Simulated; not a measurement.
Entries from a set of simulations; values are calculated unless marked as measured. Some values are withheld and marked by numbers in brackets.

**Lattice dynamics of BaTiO3 (P4mm)**

Symmetry: P4mm, No. 99, tetragonal system. The conventional cell has a = 3.926 Å, b = 3.926 Å, c = 3.975 Å, α = 90.00°, β = 90.00°, γ = 90.00°. Nearest to Ba lie 12 O at 2.75 to 2.83 Å. Nearest to Ti lie 6 O at 1.85 to 2.12 Å. Nearest to O lie 2 Ti at 1.85 to 2.12 Å and 4 Ba at 2.78 Å. O has 2 Ti at 1.97 Å and 4 Ba at 2.75 to 2.83 Å nearest. Farther neighbours and most contacts between anions are not listed.

```
Ba Ti O
1.0
     3.92622    0.00000    0.00000
     0.00000    3.92622    0.00000
     0.00000    0.00000    3.97491
Ba Ti O
1 1 3
Direct
  0.00000 0.00000 0.00102
  0.50000 0.50000 0.48859
  0.50000 0.50000 0.02235
  0.50000 0.00000 0.51552
  0.00000 0.50000 0.51552
```

- method: DFT LDA, scalar-relativistic, plane waves, PAW
- program: unnamed code
- settings of one run: cutoff 420 eV, 6×6×6 k-mesh, fixed occupations, PAW set soft 2
- cost: 4 runs, 2.1 min in all on 4 threads of Arm Neoverse V2, shared host (the runs of this entry)
- notes: The database entry behind the starting cell differs from later determinations by our own check (c/a about 0.6 % short). Spin-orbit coupling is left out, which can matter for the heavy elements here. These are harmonic frequencies at zero temperature: anharmonic shifts, linewidths and thermal expansion are left out.
- space group after relaxation (within 0.01 Å): P4mm
- volume per atom: 12.3 Å³
- gap on the k-mesh: 1.85 eV
- highest optical mode at the zone centre (no LO-TO term): 509 cm⁻¹
- top of the zone-centre spectrum with the field: [1]
- lowest optical zone-centre mode: -100 cm⁻¹
- mean high-frequency dielectric constant: 6.37
- largest Born charge (third of the trace): 6.83 e
- imaginary modes at Γ (the only wavevector solved): yes

Q: Give the missing entries.

[1] top of the zone-centre spectrum with the field (BaTiO3 (P4mm)): 712 cm⁻¹. With the macroscopic field of the longitudinal modes the top of the zone-centre spectrum lies at 712 cm⁻¹, against 509 cm⁻¹ without it.

[Logs are printed without paths, hosts, clocks, repeated set-up lines and the standing remarks that a program may print on its own settings, such as how far it seeks lower states.]

[Hosts, paths, dates, database ids (printed as entryN), source tags and the programs' standing remarks are cut or masked in the printed files.]
